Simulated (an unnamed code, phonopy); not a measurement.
# Quasi-harmonic thermodynamics of LiH (Fm-3m), part 3 of 4

Aim: the lattice, expansion, heat capacity and bulk modulus of LiH as it warms.

Measurements to reproduce:
- heat capacity C_P per formula unit 28.1 J/mol/K and bulk modulus 33.7 GPa near room temperature (given in “High-Throughput Prediction of Finite-Temperature Properties using the Quasi-Harmonic Approximation”, 2016, arXiv:1603.06924)

unnamed code; DFT LDA, scalar-relativistic, plane waves, PAW.

So far, principal linear expansion coefficients at 298 K (× 1e-6/K): step 6 (phonons on strained cells, cutoff 487.2 eV, k-mesh 12×12×12) 32.5. Also isothermal bulk modulus at 298 K (GPa): step 6 33.6.

The database entry behind the starting cell differs from later determinations by our own check (the deuteride, about 0.2 % short), so it need not match the best structure at ambient conditions.

## 8. The quasi-harmonic study, k-mesh 8×8×8, q-mesh 4×4×4

The study relaxes the crystal at several strains, solves the phonons on some of them and minimises the free energy at each temperature (static energy, vibrations, the electrons in a metal, and PV under a set pressure); the q-mesh sets how far the force constants reach.

This step: DFT LDA, scalar-relativistic, plane waves, PAW (unnamed code).

The input, input.yaml:

```yaml
crystal:
  lattice:
    - [0.0, 1.9544637569, 1.9544637569]
    - [1.9544637569, 0.0, 1.9544637569]
    - [1.9544637569, 1.9544637569, 0.0]
  atoms:
    - { symbol: Li, position: [0.0, 0.0, 0.0] }
    - { symbol: H, position: [0.5, 0.5, 0.5] }
kpoints:
  mp_grid: { grid: [8, 8, 8] }
hamiltonian:
  xc: lda
scf:
  occupations: { method: fixed }
output:
  eigenvalues: true
phonons:
  method: dfpt
  qmesh: [4, 4, 4]
  temperatures: { t_max: 500.0, t_step: 25 }
  thermal_expansion: {}
```

The run is started by

```
dft run input.yaml --threads 4 --pin off --max-ram 16384MiB --backend cpu --events-out ev --progress --plain --runs-dir out
```

Numbers of over 12 decimals in the logs are rounded to 6 here.

The program printed:

```text
[...]
Crystal: 2 atoms, lattice volume = 14.932 Å³
Basis set: ecut = 487.2 eV, 339 PW (Γ), exchange–correlation on 40×40×40 points (8 copies of the dense FFT grid, shifted against one another)
Bands: 6, of which v1, the nominal top of the filled ones, is band 2 counted from 1 (1 counted from 0)
Symmetry: 48 space group operations
[...]
k-points: 29 of 512
[...]
SCF iter   1: F=—  HF=-218.225494 eV  |F-HF|=—  |Δ(HF+E_count)|=         —  Δρ=1.26e-2  dr2=1.47e-2  ethr=1.77e-3  ⟨swp⟩=3.3  Hψ=1161  notcnv=0  defer=46
[...]
SCF iter   6: F=-218.215583 eV  HF=-218.215583 eV  |F-HF|=1.14e-13  |Δ(HF+E_count)|=  7.66e-11  Δρ=1.07e-7  dr2=6.25e-13  ethr=1.00e-12  ⟨swp⟩=5.1  Hψ=521  notcnv=0
SCF 1 converged in 6 iterations: F = -218.215583 eV  dr2 = 6.25e-13
[...]
relax step   1: F+E_penalty+E_count = -218.21558257 eV  Δ(F+E_penalty+E_count) = +0.000e0 eV  max|allowed force component| = 2.810e-30 eV/Å  Δτ_max = 0.0000 Å  (6 SCF iters, accepted)
SCF converged after 6 iterations
Free energy (F): -218.215583 eV
[...]
Internal energy: -218.215583 eV  (E = F + TS)
E sigma→0 (E₀):  -218.215583 eV
Fermi energy:    1.143354 eV
[...]
--- Stress (GPa, compression-positive) ---
       -0.003511       0.000000       0.000000
        0.000000      -0.003511       0.000000
        0.000000       0.000000      -0.003511
  P = ⅓ Tr σ = -0.0035 GPa (-0.035 kbar)
--- Band table (eV; the first three rows and the last of 29) ---
[...]
── thermal expansion: 3 new cells, 3 in all ──
thermal expansion: relaxation of cell 2
thermal expansion: relaxation of cell 3
── thermal expansion: 2 new cells, 5 in all ──
thermal expansion: relaxation of cell 4
thermal expansion: lower-state search of cell 4
thermal expansion: phonons of cell 4
thermal expansion: relaxation of cell 5
thermal expansion: phonons of cell 5
── thermal expansion: 8 new cells, 13 in all ──
thermal expansion: relaxation of cell 6
thermal expansion: relaxation of cell 7
thermal expansion: relaxation of cell 8
thermal expansion: relaxation of cell 9
thermal expansion: relaxation of cell 10
thermal expansion: relaxation of cell 11
thermal expansion: relaxation of cell 12
thermal expansion: relaxation of cell 13
thermal expansion: phonons of cell 6
thermal expansion: phonons of cell 7
thermal expansion: phonons of cell 8
thermal expansion: phonons of cell 9
thermal expansion: phonons of cell 10
--- Relaxed structure (1 steps of the walk, 1 accepted, 0 SCFs on fresh bases) ---
  F+E_penalty+E_count = -218.21558257 eV   max|allowed force component| = 2.810e-30 eV/Å
  atoms:
    - { symbol: Li, position: [0.0, 0.0, 0.0] }
    - { symbol: H, position: [0.500000, 0.500000, 0.500000] }
--- Thermal expansion: 13 cells in 3 rounds, 0 GPa ---
  no lower state was reached at cell 4
  without vibrations: a 2.76393, b 2.76393, c 2.76393 Å, V 14.9303 Å³, B 40.64 GPa
  at 0 K: a 2.82162, b 2.82162, c 2.82162 Å, V 15.8848 Å³, B 35.90 GPa
  zero-point expansion: a +2.087, b +2.087, c +2.087, V +6.393 %
[...]
0.00    2.82162    2.82162    2.82162    15.8848 |    0.00    0.00    0.00    0.00 |   43.54 |     0.000     0.000 |    35.90    35.90
    50.00    2.82164    2.82164    2.82164    15.8852 |    0.72    0.72    0.72    2.16 |   52.22 |     0.644     0.644 |    35.89    35.90
   100.00    2.82212    2.82212    2.82212    15.8933 |    6.92    6.92    6.92   20.77 |   62.86 |     5.962     5.947 |    35.76    35.84
   150.00    2.82366    2.82366    2.82366    15.9192 |   14.71   14.71   14.71   44.13 |   73.20 |    12.641    12.542 |    35.40    35.68
   200.00    2.82624    2.82624    2.82624    15.9629 |   21.67   21.67   21.67   65.02 |   82.85 |    18.643    18.360 |    34.86    35.40
   250.00    2.82975    2.82975    2.82975    16.0225 |   27.94   27.94   27.94   83.81 |   91.93 |    24.055    23.476 |    34.19    35.03
   298.15    2.83394    2.83394    2.83394    16.0937 |   33.39   33.39   33.39  100.18 |       - |    28.706    27.736 |    33.44    34.60
   325.00    2.83659    2.83659    2.83659    16.1389 |   36.21   36.21   36.21  108.63 |  104.59 |    31.050    29.821 |    32.98    34.34
   375.00    2.84208    2.84208    2.84208    16.2328 |   41.08   41.08   41.08  123.25 |  112.48 |    34.962    33.176 |    32.07    33.80
   425.00    2.84825    2.84825    2.84825    16.3388 |   45.58   45.58   45.58  136.75 |  120.03 |    38.348    35.916 |    31.09    33.20
   475.00    2.85506    2.85506    2.85506    16.4562 |   49.85   49.85   49.85  149.56 |  127.34 |    41.307    38.143 |    30.05    32.54
   500.00    2.85869    2.85869    2.85869    16.5191 |   51.94   51.94   51.94  155.83 |  130.94 |    42.658    39.094 |    29.51    32.20
[...]
vibrations' free energy: its fit leaves 0.0000 meV an atom at the most
  the electrons' free energy at temperature is not in it: every band gap is over 0.52 eV
  free energies summed between the sampled wave vectors
[...]
the FFT grids of the static calculations differ: 20 × 20 × 20, 24 × 24 × 24
  band gaps on the cells' k-points are 2.506 to 2.684 eV
```

Run time: 67 s. Hardware: 4 threads of Intel Xeon Platinum 8559C (Emerald Rapids), shared host; peak memory 0.52 GiB.

This step gave:

| Quantity | Value |
| --- | --- |
| pressure | -0.003511 GPa |
| gap on the k-mesh | 2.539 eV |
| volume expansion coefficient at 298 K | 100.2 1e-6/K |
| entropy at 298 K | 9.779 J/mol-atom/K |
| isothermal bulk modulus at 298 K | 33.44 GPa |
| Grüneisen parameter at 298 K | 1.171 |
| volume at 298 K | 8.047 Å³/atom |
| principal linear expansion coefficients at 298 K | 33.39, 33.39, 33.39 1e-6/K |

Strained cells of the study; zero-point energy where phonons were solved; the pressures are stresses at a fixed cutoff and can carry an offset from the finite basis. Expansion cells, by row:

| cell | \|a\| (Å) | \|b\| (Å) | \|c\| (Å) | V (Å³/atom) | E - E_lowest (meV/atom) | pressure, compression positive (GPa) | gap (eV) | zero-point energy (meV/atom) |
| --- | --- | --- | --- | --- | --- | --- | --- | --- |
| 1 | 2.764 | 2.764 | 2.764 | 7.466 | 0 | -0.029 | 2.539 | - |
| 2 | 2.786 | 2.786 | 2.786 | 7.646 | 0.539 | -0.961 | 2.564 | - |
| 3 | 2.742 | 2.742 | 2.742 | 7.29 | 0.539 | 0.982 | 2.513 | - |
| 4 | 2.764 | 2.764 | 2.764 | 7.466 | 0 | -0.029 | 2.539 | 117.6 |
| 5 | 2.778 | 2.778 | 2.778 | 7.579 | 0.212 | -0.621 | 2.555 | 115.9 |
| 6 | 2.789 | 2.789 | 2.789 | 7.67 | 0.679 | -1.073 | 2.567 | 114.5 |
| 7 | 2.814 | 2.814 | 2.814 | 7.879 | 2.684 | -2.025 | 2.593 | 111.5 |
| 8 | 2.839 | 2.839 | 2.839 | 8.094 | 5.961 | -2.891 | 2.619 | 108.5 |
| 9 | 2.865 | 2.865 | 2.865 | 8.314 | 10.46 | -3.676 | 2.642 | 105.5 |
| 10 | 2.891 | 2.891 | 2.891 | 8.541 | 16.15 | -4.386 | 2.665 | 102.5 |
| 11 | 2.737 | 2.737 | 2.737 | 7.246 | 0.853 | 1.249 | 2.506 | - |
| 12 | 2.75 | 2.75 | 2.75 | 7.355 | 0.208 | 0.594 | 2.523 | - |
| 13 | 2.914 | 2.914 | 2.914 | 8.748 | 22.16 | -4.959 | 2.684 | - |

Quasi-harmonic; a, b, c are the run's own cell vectors. Expansion, by row:

| T (K) | a (Å) | b (Å) | c (Å) | alpha (deg) | beta (deg) | gamma (deg) | cell volume (Å³/cell) | alpha_a (1e-6/K) | alpha_b (1e-6/K) | alpha_c (1e-6/K) | alpha_V (1e-6/K) | C_P (J/mol-atom/K) | C_V (J/mol-atom/K) | S (J/mol-atom/K) | B_T (GPa) | B_S (GPa) | Grueneisen | extrapolation | fit error (1e-6/K) |
| --- | --- | --- | --- | --- | --- | --- | --- | --- | --- | --- | --- | --- | --- | --- | --- | --- | --- | --- | --- |
| 0 | 2.822 | 2.822 | 2.822 | 60 | 60 | 60 | 15.88 | 0 | 0 | 0 | 0 | 0 | 0 | 0 | 35.9 | 35.9 | - | 0 | 0 |
| 25 | 2.822 | 2.822 | 2.822 | 60 | 60 | 60 | 15.88 | 0.04 | 0.04 | 0.04 | 0.13 | 0.021 | 0.021 | 0.006 | 35.9 | 35.9 | 1.034 | 0 | 0 |
| 50 | 2.822 | 2.822 | 2.822 | 60 | 60 | 60 | 15.89 | 0.72 | 0.72 | 0.72 | 2.16 | 0.322 | 0.322 | 0.081 | 35.89 | 35.9 | 1.154 | 0 | 0 |
| 75 | 2.822 | 2.822 | 2.822 | 60 | 60 | 60 | 15.89 | 3.19 | 3.19 | 3.19 | 9.57 | 1.383 | 1.381 | 0.386 | 35.85 | 35.88 | 1.188 | 0 | 0 |
| 100 | 2.822 | 2.822 | 2.822 | 60 | 60 | 60 | 15.89 | 6.92 | 6.92 | 6.92 | 20.77 | 2.981 | 2.974 | 0.995 | 35.76 | 35.84 | 1.195 | 0 | 0.01 |
| 125 | 2.823 | 2.823 | 2.823 | 60 | 60 | 60 | 15.9 | 10.9 | 10.9 | 10.9 | 32.7 | 4.686 | 4.663 | 1.844 | 35.6 | 35.77 | 1.196 | 0 | 0.01 |
| 150 | 2.824 | 2.824 | 2.824 | 60 | 60 | 60 | 15.92 | 14.71 | 14.71 | 14.71 | 44.13 | 6.32 | 6.271 | 2.845 | 35.4 | 35.68 | 1.194 | 0 | 0.01 |
| 175 | 2.825 | 2.825 | 2.825 | 60 | 60 | 60 | 15.94 | 18.29 | 18.29 | 18.29 | 54.87 | 7.861 | 7.772 | 3.936 | 35.15 | 35.55 | 1.191 | 0 | 0.01 |
| 200 | 2.826 | 2.826 | 2.826 | 60 | 60 | 60 | 15.96 | 21.67 | 21.67 | 21.67 | 65.02 | 9.322 | 9.18 | 5.082 | 34.86 | 35.4 | 1.187 | 0 | 0.02 |
| 225 | 2.828 | 2.828 | 2.828 | 60 | 60 | 60 | 15.99 | 24.88 | 24.88 | 24.88 | 74.65 | 10.71 | 10.5 | 6.26 | 34.54 | 35.22 | 1.182 | 0 | 0.02 |
| 250 | 2.83 | 2.83 | 2.83 | 60 | 60 | 60 | 16.02 | 27.94 | 27.94 | 27.94 | 83.81 | 12.03 | 11.74 | 7.458 | 34.19 | 35.03 | 1.178 | 0 | 0.02 |
| 275 | 2.832 | 2.832 | 2.832 | 60 | 60 | 60 | 16.06 | 30.84 | 30.84 | 30.84 | 92.52 | 13.27 | 12.89 | 8.663 | 33.81 | 34.82 | 1.174 | 0 | 0.03 |
| 298.1 | 2.834 | 2.834 | 2.834 | 60 | 60 | 60 | 16.09 | 33.39 | 33.39 | 33.39 | 100.2 | 14.35 | 13.87 | 9.779 | 33.44 | 34.6 | 1.17 | 0 | 0.03 |
| 300 | 2.834 | 2.834 | 2.834 | 60 | 60 | 60 | 16.1 | 33.59 | 33.59 | 33.59 | 100.8 | 14.44 | 13.94 | 9.868 | 33.4 | 34.59 | 1.17 | 0 | 0.03 |
| 325 | 2.837 | 2.837 | 2.837 | 60 | 60 | 60 | 16.14 | 36.21 | 36.21 | 36.21 | 108.6 | 15.53 | 14.91 | 11.07 | 32.98 | 34.34 | 1.168 | 0 | 0.03 |
| 350 | 2.839 | 2.839 | 2.839 | 60 | 60 | 60 | 16.18 | 38.7 | 38.7 | 38.7 | 116.1 | 16.54 | 15.79 | 12.26 | 32.53 | 34.07 | 1.166 | 0 | 0.03 |
| 375 | 2.842 | 2.842 | 2.842 | 60 | 60 | 60 | 16.23 | 41.08 | 41.08 | 41.08 | 123.2 | 17.48 | 16.59 | 13.43 | 32.07 | 33.8 | 1.165 | 0 | 0.04 |
| 400 | 2.845 | 2.845 | 2.845 | 60 | 60 | 60 | 16.28 | 43.37 | 43.37 | 43.37 | 130.1 | 18.36 | 17.31 | 14.59 | 31.59 | 33.5 | 1.164 | 0 | 0.04 |
| 425 | 2.848 | 2.848 | 2.848 | 60 | 60 | 60 | 16.34 | 45.58 | 45.58 | 45.58 | 136.8 | 19.17 | 17.96 | 15.72 | 31.09 | 33.2 | 1.165 | 0 | 0.04 |
| 450 | 2.852 | 2.852 | 2.852 | 60 | 60 | 60 | 16.4 | 47.74 | 47.74 | 47.74 | 143.2 | 19.94 | 18.54 | 16.84 | 30.58 | 32.88 | 1.166 | 0 | 0.05 |
| 475 | 2.855 | 2.855 | 2.855 | 60 | 60 | 60 | 16.46 | 49.85 | 49.85 | 49.85 | 149.6 | 20.65 | 19.07 | 17.94 | 30.05 | 32.54 | 1.168 | 0 | 0.05 |
| 500 | 2.859 | 2.859 | 2.859 | 60 | 60 | 60 | 16.52 | 51.94 | 51.94 | 51.94 | 155.8 | 21.33 | 19.55 | 19.02 | 29.51 | 32.2 | 1.17 | 0 | 0.06 |

Table of expansion coefficient by temperature; values in 1e-6/K:

| temperature (K) | volume | principal 1 |
| --- | --- | --- |
| 0 | 0 | 0 |
| 25 | 0.13 | 0.04 |
| 50 | 2.16 | 0.72 |
| 75 | 9.57 | 3.19 |
| 100 | 20.8 | 6.92 |
| 125 | 32.7 | 10.9 |
| 150 | 44.1 | 14.7 |
| 175 | 54.9 | 18.3 |
| 200 | 65.0 | 21.7 |
| 225 | 74.7 | 24.9 |
| 250 | 83.8 | 27.9 |
| 275 | 92.5 | 30.8 |
| 298 | 100 | 33.4 |
| 300 | 101 | 33.6 |
| 325 | 109 | 36.2 |
| 350 | 116 | 38.7 |
| 375 | 123 | 41.1 |
| 400 | 130 | 43.4 |
| 425 | 137 | 45.6 |
| 450 | 143 | 47.7 |
| 475 | 150 | 49.9 |
| 500 | 156 | 51.9 |

Changing the q-mesh (2×2×2 → 4×4×4) and the k-mesh (12×12×12 → 8×8×8) takes the volume expansion at 298 K from 97.5 to 100 × 10⁻⁶/K and B_T from 33.6 to 33.4 GPa.

## 9. Quasi-harmonic fit by phonopy

This step: DFT LDA, scalar-relativistic, plane waves, PAW (phonopy 4.10.0).

This step gave:

```
volume expansion coefficient at 300 K : 100.7 1e-6/K
isothermal bulk modulus at 300 K      : 33.41 GPa
C_P at 300 K                          : 14.43 J/mol-atom/K
Grüneisen parameter at 300 K          : 1.17
```

Table of energy (each curve on its own zero) by volume; values in meV/atom:

| volume (Å³/atom) | static | F at 0 K | F at 300 K | F at 500 K |
| --- | --- | --- | --- | --- |
| 7.466 | 0 | 6.77 | 8.07 | 10.4 |
| 7.579 | 0.21 | 5.26 | 6.27 | 8.05 |
| 7.670 | 0.68 | 4.36 | 5.13 | 6.47 |
| 7.879 | 2.68 | 3.32 | 3.52 | 3.83 |
| 8.094 | 5.96 | 3.57 | 3.16 | 2.4 |
| 8.314 | 10.5 | 5.08 | 4 | 2.11 |
| 8.541 | 16.1 | 7.8 | 6 | 2.92 |

Phonopy-qha, vinet fit of F(V) at each temperature. Qha vinet, by row:

| T (K) | fitted volume (Å³/atom) | alpha_V (1e-6/K) | B_T (GPa) | C_P (J/mol-atom/K) | Grueneisen |
| --- | --- | --- | --- | --- | --- |
| 75 | 7.944 | 10.19 | 35.88 | 1.376 | 1.267 |
| 100 | 7.947 | 20.86 | 35.79 | 2.949 | 1.201 |
| 125 | 7.952 | 32.59 | 35.63 | 4.654 | 1.192 |
| 150 | 7.96 | 43.99 | 35.42 | 6.297 | 1.191 |
| 175 | 7.969 | 54.74 | 35.17 | 7.845 | 1.189 |
| 200 | 7.981 | 64.91 | 34.88 | 9.31 | 1.185 |
| 225 | 7.995 | 74.56 | 34.55 | 10.7 | 1.181 |
| 250 | 8.011 | 83.73 | 34.2 | 12.02 | 1.177 |
| 275 | 8.029 | 92.45 | 33.82 | 13.26 | 1.173 |
| 300 | 8.048 | 100.7 | 33.41 | 14.43 | 1.17 |
| 325 | 8.069 | 108.6 | 32.98 | 15.52 | 1.167 |
| 350 | 8.092 | 116.1 | 32.54 | 16.54 | 1.166 |
| 375 | 8.116 | 123.3 | 32.07 | 17.48 | 1.165 |
| 400 | 8.142 | 130.1 | 31.59 | 18.36 | 1.165 |
| 425 | 8.169 | 136.8 | 31.09 | 19.17 | 1.165 |
| 450 | 8.198 | 143.2 | 30.58 | 19.94 | 1.166 |
| 475 | 8.228 | 149.6 | 30.06 | 20.65 | 1.168 |

Table of volume expansion coefficient by temperature; values in 1e-6/K:

| temperature (K) | phonopy-qha, Vinet | unnamed code's own study |
| --- | --- | --- |
| 75 | 10.2 | 9.57 |
| 100 | 20.9 | 20.8 |
| 125 | 32.6 | 32.7 |
| 150 | 44.0 | 44.1 |
| 175 | 54.7 | 54.9 |
| 200 | 64.9 | 65.0 |
| 225 | 74.6 | 74.7 |
| 250 | 83.7 | 83.8 |
| 275 | 92.5 | 92.5 |
| 300 | 101 | 101 |
| 325 | 109 | 109 |
| 350 | 116 | 116 |
| 375 | 123 | 123 |
| 400 | 130 | 130 |
| 425 | 137 | 137 |
| 450 | 143 | 143 |
| 475 | 150 | 150 |

The fit gives a volume expansion of 101 × 10⁻⁶/K at 300 K, against 100 at 298 K from the study itself, whose static fit uses more cells.

## 10. Relaxing at another setting

The functional, the potentials or the cutoff change, so the crystal is relaxed again at the new setting.

This step: DFT LDA, scalar-relativistic, plane waves, PAW (unnamed code).

input.yaml, the sections that differ from step 8:

```yaml
kpoints:
  mp_grid: { grid: [12, 12, 12] }
output:
  forces: true
  stress: true
  eigenvalues: true
basis:
  ecutwfc: 320.0
relax:
  adjacent_minimum: "off"
  f_tol: 0.001
  max_steps: 60
  cell: { stress_tol: 0.01 }
# crystal, hamiltonian, scf: as in step 8
# phonons: removed
```

The program printed:

```text
Warning: basis.ecutwfc = 320 eV is below the records' recommended 420 eV, and the density's cutoff is lower with it unless basis.ecutrho_ratio is high enough to keep the records' density cutoff: compare with a run at a higher cutoff
[...]
Crystal: 2 atoms, lattice volume = 14.932 Å³
Basis set: ecut = 320 eV, 181 PW (Γ)
[...]
0.000000       0.000000       0.002377
  P = ⅓ Tr σ = 0.0024 GPa (0.024 kbar)
--- Band table (eV; the first three rows and the last of 72) ---
[...]
--- Relaxed structure (3 steps of the walk, 3 accepted, 1 SCFs on fresh bases) ---
[...]
cell:  # Å, volume = 14.9498 Å³
    - [0, 1.955246, 1.955246]
    - [1.955246, 0, 1.955246]
    - [1.955246, 1.955246, 0]
  atoms:
    - { symbol: Li, position: [0, 0, 0] }
    - { symbol: H, position: [0.5, 0.5, 0.5] }
[key lines of the parts left out:]
SCF converged after 4 iterations
Free energy (F): -218.202449 eV
Fermi energy:    1.141030 eV
```

Run time: 0.76 s. Hardware: 4 threads; peak memory 0.32 GiB.

Little changed from the start: no atom moved by 0.005 Å and no cell edge by 0.1 %.

Numbers from this step:

```yaml
pressure: 0.002377 GPa
gap_on_the_k_mesh: 2.536 eV
volume_per_atom: 7.475 Å³
```

The residual pressure is 0.0024 GPa, small enough for phonons.

## 11. The quasi-harmonic study, cutoff 320 eV, q-mesh 4×4×4

The study relaxes the crystal at several strains, solves the phonons on some of them and minimises the free energy at each temperature (static energy, vibrations, the electrons in a metal, and PV under a set pressure); the q-mesh sets how far the force constants reach.

input.yaml, the sections that differ from step 10:

```yaml
crystal:
  lattice:
    - [0.0, 1.9552460506, 1.9552460506]
    - [1.9552460506, 0.0, 1.9552460506]
    - [1.9552460506, 1.9552460506, 0.0]
  atoms:
    - { symbol: Li, position: [0.0, 0.0, 0.0] }
    - { symbol: H, position: [0.5, 0.5, 0.5] }
output:
  eigenvalues: true
phonons:
  method: dfpt
  qmesh: [4, 4, 4]
  temperatures: { t_max: 500.0, t_step: 25 }
  thermal_expansion: {}
# kpoints, hamiltonian, scf, basis: as in step 10
# relax: removed
```

The program printed:

```text
[...]
Warning: basis.ecutrho_ratio = 4 (ecutrho = 1280 eV) is below the records' recommended 1680 eV
[...]
Crystal: 2 atoms, lattice volume = 14.950 Å³
Basis set: ecut = 320 eV, 181 PW (Γ), exchange–correlation on 36×36×36 points (8 copies of the dense FFT grid, shifted against one another)
[...]
vibrations' free energy: its fit leaves 0.0000 meV an atom at the most
  the electrons' free energy at temperature is not in it: every band gap is over 0.52 eV
  free energies summed between the sampled wave vectors
[...]
the FFT grids of the static calculations differ: 16 × 16 × 16, 18 × 18 × 18
  band gaps on the cells' k-points are 2.507 to 2.681 eV
[key lines of the parts left out:]
SCF converged after 6 iterations
Free energy (F): -218.202449 eV
Fermi energy:    1.141027 eV
P = ⅓ Tr σ = 0.0024 GPa (0.024 kbar)
```

Run time: 1.7 min. Hardware: 4 threads; peak memory 0.64 GiB; 6 min of CPU time.

Strained cells of the study; zero-point energy where phonons were solved; the pressures are stresses at a fixed cutoff and can carry an offset from the finite basis. Expansion cells, by row:

| cell | \|a\| (Å) | \|b\| (Å) | \|c\| (Å) | V (Å³/atom) | E - E_lowest (meV/atom) | pressure, compression positive (GPa) | gap (eV) | zero-point energy (meV/atom) |
| --- | --- | --- | --- | --- | --- | --- | --- | --- |
| 1 | 2.765 | 2.765 | 2.765 | 7.475 | 0 | -0.688 | 2.536 | - |
| 2 | 2.787 | 2.787 | 2.787 | 7.656 | 0.517 | -1.593 | 2.562 | - |
| 3 | 2.743 | 2.743 | 2.743 | 7.298 | 0.67 | 0.285 | 2.512 | - |
| 4 | 2.767 | 2.767 | 2.767 | 7.488 | 0.042 | -0.758 | 2.538 | 117.6 |
| 5 | 2.781 | 2.781 | 2.781 | 7.601 | 0.287 | -1.33 | 2.553 | 115.9 |
| 6 | 2.791 | 2.791 | 2.791 | 7.688 | 0.742 | -1.748 | 2.566 | 114.6 |
| 7 | 2.816 | 2.816 | 2.816 | 7.894 | 2.762 | -2.655 | 2.591 | 111.7 |
| 8 | 2.841 | 2.841 | 2.841 | 8.106 | 6.02 | -3.481 | 2.619 | 108.8 |
| 9 | 2.866 | 2.866 | 2.866 | 8.323 | 10.48 | -4.233 | 2.642 | 105.9 |
| 10 | 2.891 | 2.891 | 2.891 | 8.547 | 16.09 | -4.914 | 2.663 | 103.1 |
| 11 | 2.739 | 2.739 | 2.739 | 7.267 | 0.789 | 0.48 | 2.507 | - |
| 12 | 2.753 | 2.753 | 2.753 | 7.377 | 0.176 | -0.153 | 2.523 | - |
| 13 | 2.915 | 2.915 | 2.915 | 8.753 | 22.06 | -5.468 | 2.681 | - |

Changing the k-mesh (8×8×8 → 12×12×12) and the cutoff (487.2 → 320 eV) takes the volume expansion at 298 K from 100 to 95.9 × 10⁻⁶/K and B_T from 33.4 to 33.8 GPa.

## 12. Quasi-harmonic fit by phonopy

This step: DFT LDA, scalar-relativistic, plane waves, PAW (phonopy 4.10.0).

The energy (each curve on its own zero) by volume; values in meV/atom:

| volume (Å³/atom) | static | F at 0 K | F at 300 K | F at 500 K |
| --- | --- | --- | --- | --- |
| 7.488 | 0 | 6.5 | 7.75 | 9.97 |
| 7.601 | 0.25 | 5.06 | 6.03 | 7.72 |
| 7.688 | 0.7 | 4.23 | 4.97 | 6.24 |
| 7.894 | 2.72 | 3.32 | 3.51 | 3.8 |
| 8.106 | 5.98 | 3.68 | 3.28 | 2.55 |
| 8.323 | 10.4 | 5.28 | 4.25 | 2.44 |
| 8.547 | 16.1 | 8.06 | 6.35 | 3.42 |

The fit gives a volume expansion of 94.5 × 10⁻⁶/K at 300 K, against 95.9 at 298 K from the study itself, whose static fit uses more cells.

[end of part 3 of 4]

[Logs are printed without paths, hosts, clocks, repeated set-up lines and the standing remarks that a program may print on its own settings, such as how far it seeks lower states.]

[Hosts, paths, dates, database ids (printed as entryN), source tags and the programs' standing remarks are cut or masked in the printed files.]

[A step with changed settings may run another functional than the one named; its input shows which.]
